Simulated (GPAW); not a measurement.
# Mg2C3: what the settings do to the optical spectrum, part 2 of 2

How far do the settings move the optical read-outs of Mg2C3?

GPAW 26.7.0; DFT, RPBE, plane-wave PAW (GPAW data sets), scalar-relativistic, RPA, optical limit.

So far, electronic dielectric constant ε∞, mean over x, y and z (by symmetry where fewer were run): step 3 (dielectric function, RPA) 6.74.

## Step 7: Bootstrap kernel with scissors of 1 eV

A long-range kernel whose strength is iterated with ε.

This step: DFT, RPBE, plane-wave PAW (GPAW data sets), scalar-relativistic, linear-response TDDFT with the bootstrap kernel, optical limit (GPAW 26.7.0).

Input file df.py:

```python
from gpaw.response.df import DielectricFunction

df = DielectricFunction('full.gpw', frequencies={'type': 'nonlinear', 'domega0': 0.03, 'omega2': 8},
                        ecut=50,
                        eta=0.2,
                        nbands=35,
                        eshift=1,
                        txt='df.txt')
for direction in ['x']:
    df.get_dielectric_function(xc='Bootstrap', direction=direction, filename=f'df_{direction}.csv')
```

Command:

```console
> OMP_NUM_THREADS=1 python df.py
```

Log:

```text
Using integrator: PointIntegrator
NonLinearFrequencyDescriptor(from 0.000 to 99.342 eV, 540 points)
Nonperiodic BCs:  [False False False]
Using integrator: PointIntegrator
NonLinearFrequencyDescriptor(from 0.000 to 99.342 eV, 540 points)
Nonperiodic BCs:  [False False False]

Calculating chi0 body with:
    Ground state adapter containing:
    Number of spins: 1
    Number of kpoints: 384
    Number of irreducible kpoints: 114
    Number of completely occupied states: 16
    Number of partially occupied states: 16

    Linear response parametrization:
    q_c: [0.0, 0.0, 0.0]
[...]
Calculating chi0 optical extensions with:
    Ground state adapter containing:
    Number of spins: 1
    Number of kpoints: 384
    Number of irreducible kpoints: 114
    Number of completely occupied states: 16
    Number of partially occupied states: 16

    Linear response parametrization:
    Number of frequency points: 540
    Planewave cutoff: 50.0
    Number of bands: 35
    Number of planewaves: 39
    Broadening (eta): 0.2
Integrating chi0 head and wings.

Symmetries of q_c:
    Direct symmetries (Uq -> q): 4
    Indirect symmetries (TUq -> q): 0
In total 4 allowed symmetries.

114 groups of equivalent kpoints. 70.3125% reduction.

Integral kind: spectral function wings
```

It took 16 s on 1 thread of Arm Neoverse V2, shared host; peak memory 0.25 GiB.

This step gave:

| Quantity | Value |
| --- | --- |
| electronic dielectric constant ε∞ along x | 6.197 |

The runs together. The Im ε by photon energy; read off at these points:

```
photon energy (eV)  base run  bootstrap kernel with scissors of 1 eV
              0.00         0                                       0
              0.50    0.0470                                  0.0325
              1.00     0.105                                  0.0694
              1.50     0.193                                   0.117
              2.00     0.378                                   0.188
              2.50      1.09                                   0.311
              3.00      3.45                                   0.597
              3.50      5.70                                    1.83
              4.00      6.77                                    5.72
              4.38      8.23                                    8.34
              4.50      8.15                                    8.84
              5.00      7.06                                    9.37
              5.27      6.42                                    10.2
              5.50      5.95                                    9.33
              6.00      3.92                                    7.44
              6.50      3.51                                    5.88
              7.00      3.56                                    3.87
              7.50      3.77                                    3.64
              8.00      4.31                                    3.74
              8.50      3.79                                    3.94
              9.00      4.58                                    4.44
              9.28      4.62                                    4.06
              9.50      4.59                                    3.87
             10.00      4.30                                    4.60
             10.50      3.22                                    4.40
             11.00      2.64                                    3.89
             11.50      2.19                                    2.85
             12.00      1.84                                    2.37
             12.50      1.80                                    1.97
             13.00      1.49                                    1.67
             13.50      1.46                                    1.66
             14.00      1.29                                    1.38
             14.50      1.28                                    1.36
```

ε∞ along x goes from 6.28 to 6.20, at about the same cost with the bands' step included (this step alone took 16 s, against 16 s). Kernel and scissors change together here, so their effects are mixed. The two runs hold different numbers of directions, so their times don't compare closely.

## Step 8: Fewer bands

Transitions reach only as high as the empty bands summed, and the bands left out also lower the static response.

This step: DFT, RPBE, plane-wave PAW (GPAW data sets), scalar-relativistic, RPA, optical limit (GPAW 26.7.0).

Input file df.py:

```python
from gpaw.response.df import DielectricFunction

df = DielectricFunction('full.gpw', frequencies={'type': 'nonlinear', 'domega0': 0.03, 'omega2': 8},
                        ecut=50,
                        eta=0.2,
                        nbands=22,
                        txt='df.txt')
for direction in ['x']:
    df.get_dielectric_function(xc='RPA', direction=direction, filename=f'df_{direction}.csv')
```

Command:

```console
> OMP_NUM_THREADS=1 python df.py
```

Log:

```text
Using integrator: PointIntegrator
NonLinearFrequencyDescriptor(from 0.000 to 86.247 eV, 527 points)
Nonperiodic BCs:  [False False False]
Using integrator: PointIntegrator
NonLinearFrequencyDescriptor(from 0.000 to 86.247 eV, 527 points)
Nonperiodic BCs:  [False False False]

Calculating chi0 body with:
    Ground state adapter containing:
    Number of spins: 1
    Number of kpoints: 384
    Number of irreducible kpoints: 114
    Number of completely occupied states: 16
    Number of partially occupied states: 16

    Linear response parametrization:
    q_c: [0.0, 0.0, 0.0]
[...]
Calculating chi0 optical extensions with:
    Ground state adapter containing:
    Number of spins: 1
    Number of kpoints: 384
    Number of irreducible kpoints: 114
    Number of completely occupied states: 16
    Number of partially occupied states: 16

    Linear response parametrization:
    Number of frequency points: 527
    Planewave cutoff: 50.0
    Number of bands: 22
    Number of planewaves: 39
    Broadening (eta): 0.2
Integrating chi0 head and wings.

Symmetries of q_c:
    Direct symmetries (Uq -> q): 4
    Indirect symmetries (TUq -> q): 0
In total 4 allowed symmetries.

114 groups of equivalent kpoints. 70.3125% reduction.

Integral kind: spectral function wings
```

The job ended after 8.7 s (1 thread; peak memory 0.25 GiB).

Read-outs, printed or worked out from the files:

- electronic dielectric constant ε∞ along x: 5.954

The runs together. The Im ε by photon energy; read off at these points:

```
photon energy (eV)  base run  fewer bands
              0.00         0            0
              0.50    0.0470       0.0454
              1.00     0.105        0.101
              1.50     0.193        0.186
              2.00     0.378        0.364
              2.50      1.09         1.05
              3.00      3.45         3.30
              3.50      5.70         5.37
              4.00      6.77         6.39
              4.38      8.23         7.86
              4.42      8.22         7.89
              4.50      8.15         7.88
              5.00      7.06         7.07
              5.50      5.95         6.06
              6.00      3.92         4.05
              6.50      3.51         3.60
              7.00      3.56         3.62
              7.50      3.77         3.84
              8.00      4.31            -
              8.50      3.79            -
              9.00      4.58            -
              9.28      4.62            -
              9.50      4.59            -
             10.00      4.30            -
             10.50      3.22            -
             11.00      2.64            -
             11.50      2.19            -
             12.00      1.84            -
             12.50      1.80            -
             13.00      1.49            -
             13.50      1.46            -
             14.00      1.29            -
             14.50      1.28            -
```

ε∞ along x goes from 6.28 to 5.95, at about the same cost with the bands' step included (this step alone took 8.7 s, against 16 s). The two runs hold different numbers of directions, so their times don't compare closely.

## Step 9: Cost and result

Missteps, static runs and runs along another axis are left out of this table.

Times include the step that made the bands; memory is that of the last step alone.

Times are for 1 thread of Arm Neoverse V2, shared host. The series side by side:

```
no.                                                  run  electronic dielectric constant ε∞ along x     time  memory (GiB)
  1                             dielectric function, RPA                                      6.283  3.6 min          0.25
  2                                   broadening, 0.3 eV                                      6.271  3.6 min          0.25
  3  long-range kernel, α = 0.35 with scissors of 1.5 eV                                      5.774  3.6 min          0.25
  4               bootstrap kernel with scissors of 1 eV                                      6.197  3.6 min          0.25
  5                                          fewer bands                                      5.954  3.4 min          0.25
```

## Step 10: What came out

* electronic dielectric constant ε∞, mean over x, y and z (by symmetry where fewer were run) (RPA): 6.74

In words: ε∞, missteps apart, moves most in “long-range kernel, α = 0.35 with scissors of 1.5 eV, E ∥ x” (-8 %), “fewer bands, E ∥ x” (-5 %) and “bootstrap kernel with scissors of 1 eV, E ∥ x” (-1 %). It changes by under 1 % in “broadening, 0.3 eV, E ∥ x”. On the mesh the gap is 1.76 eV and the least direct gap 2.45 eV, so on this mesh the band edges lie at different points. Across the runs of step 9 the electronic dielectric constant ε∞ along x runs from 5.77 (long-range kernel, α = 0.35 with scissors of 1.5 eV) to 6.28 (dielectric function, RPA). In the base spectrum excitons and phonon-assisted transitions are missing; RPBE gaps are as a rule too small, which pulls the onset down and ε∞ up. Long-range and bootstrap kernels model the attraction of electron and hole only roughly. In the base run the sum runs over mesh points 0.24 Å⁻¹ apart with no interpolation, so peaks are partly noise of the mesh and static values carry its error.

[Machine, clock and banner lines and Python warnings are left out of the logs.]

[Logs are printed without paths, hosts, clocks, repeated set-up lines and the standing remarks that a program may print on its own settings, such as how far it seeks lower states.]

[Hosts, paths, dates, database ids (printed as entryN), source tags and the programs' standing remarks are cut or masked in the printed files.]
